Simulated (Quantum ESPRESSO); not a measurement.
# MgS: pressure against volume, fitted and tested on a withheld row

System: MgS, 1 Mg and 1 S in the cell, space group F-43m. From the study “MgS (F-43m): the LO frequency by hand”.

Method: DFT LDA, scalar-relativistic, plane waves, GBRV ultrasoft pseudopotentials (Quantum ESPRESSO 7.5). Settings shared by all rows: cutoff 55 Ry, 8×8×8 k-mesh, fixed occupations, SCF threshold 1.00e-12 Ry.

Each row is one run; the cell is scaled evenly and the fractional positions agree within 0.0002.

Results; the value marked ? is withheld (times on 4 MPI ranks of Arm Neoverse V1, shared host):

| volume (Å³/atom) | pressure (GPa) | time |
| --- | --- | --- |
| 20.556 | 4.351 | 7.2 s |
| 21.212 | 2.023 | 7.8 s |
| 21.868 | 0.025 | 8.2 s |
| 22.524 | ? | 7.9 s |
| 23.18 | -3.166 | 9.3 s |

What pressure should the row at volume = 22.524 Å³/atom hold? Fit a suitable law to the other rows.

**Law.** The bulk modulus is B = −dP/d ln V, and it changes with volume, so the pressure is fitted as a parabola in u = ln(V/21.868). In symbols, P = c0 + c1 u + c2 u², with pressure in GPa.

**Fit.** Least squares on 4 rows gives c0 = 0.020193, c1 = -62.0854 and c2 = 127.278.

| volume (Å³/atom) | u | computed | fit | computed − fit |
| --- | --- | --- | --- | --- |
| 20.556 | -0.061872 | 4.351 | 4.3487 | 0.0023 |
| 21.212 | -0.030457 | 2.023 | 2.0292 | -0.0062 |
| 21.868 | 0 | 0.025 | 0.0202 | 0.0048 |
| 23.18 | 0.058265 | -3.166 | -3.1651 | -0.0009 |

At V = 21.868, where u = 0, the slope gives B = −dP/d ln V = 62.1 GPa. The fit crosses zero pressure at u = 3.2e-4, V = 21.88 Å³/atom.

**Prediction.** At volume = 22.524 Å³/atom, u = 0.029557, so the law predicts -1.7037 GPa. The computed value is -1.691 GPa, 0.0127 above the prediction (0.7 % of it). The row lies between fitted rows, so this is an interpolation.

[Hosts, paths, dates, database ids (printed as entryN), source tags and the programs' standing remarks are cut or masked in the printed files.]
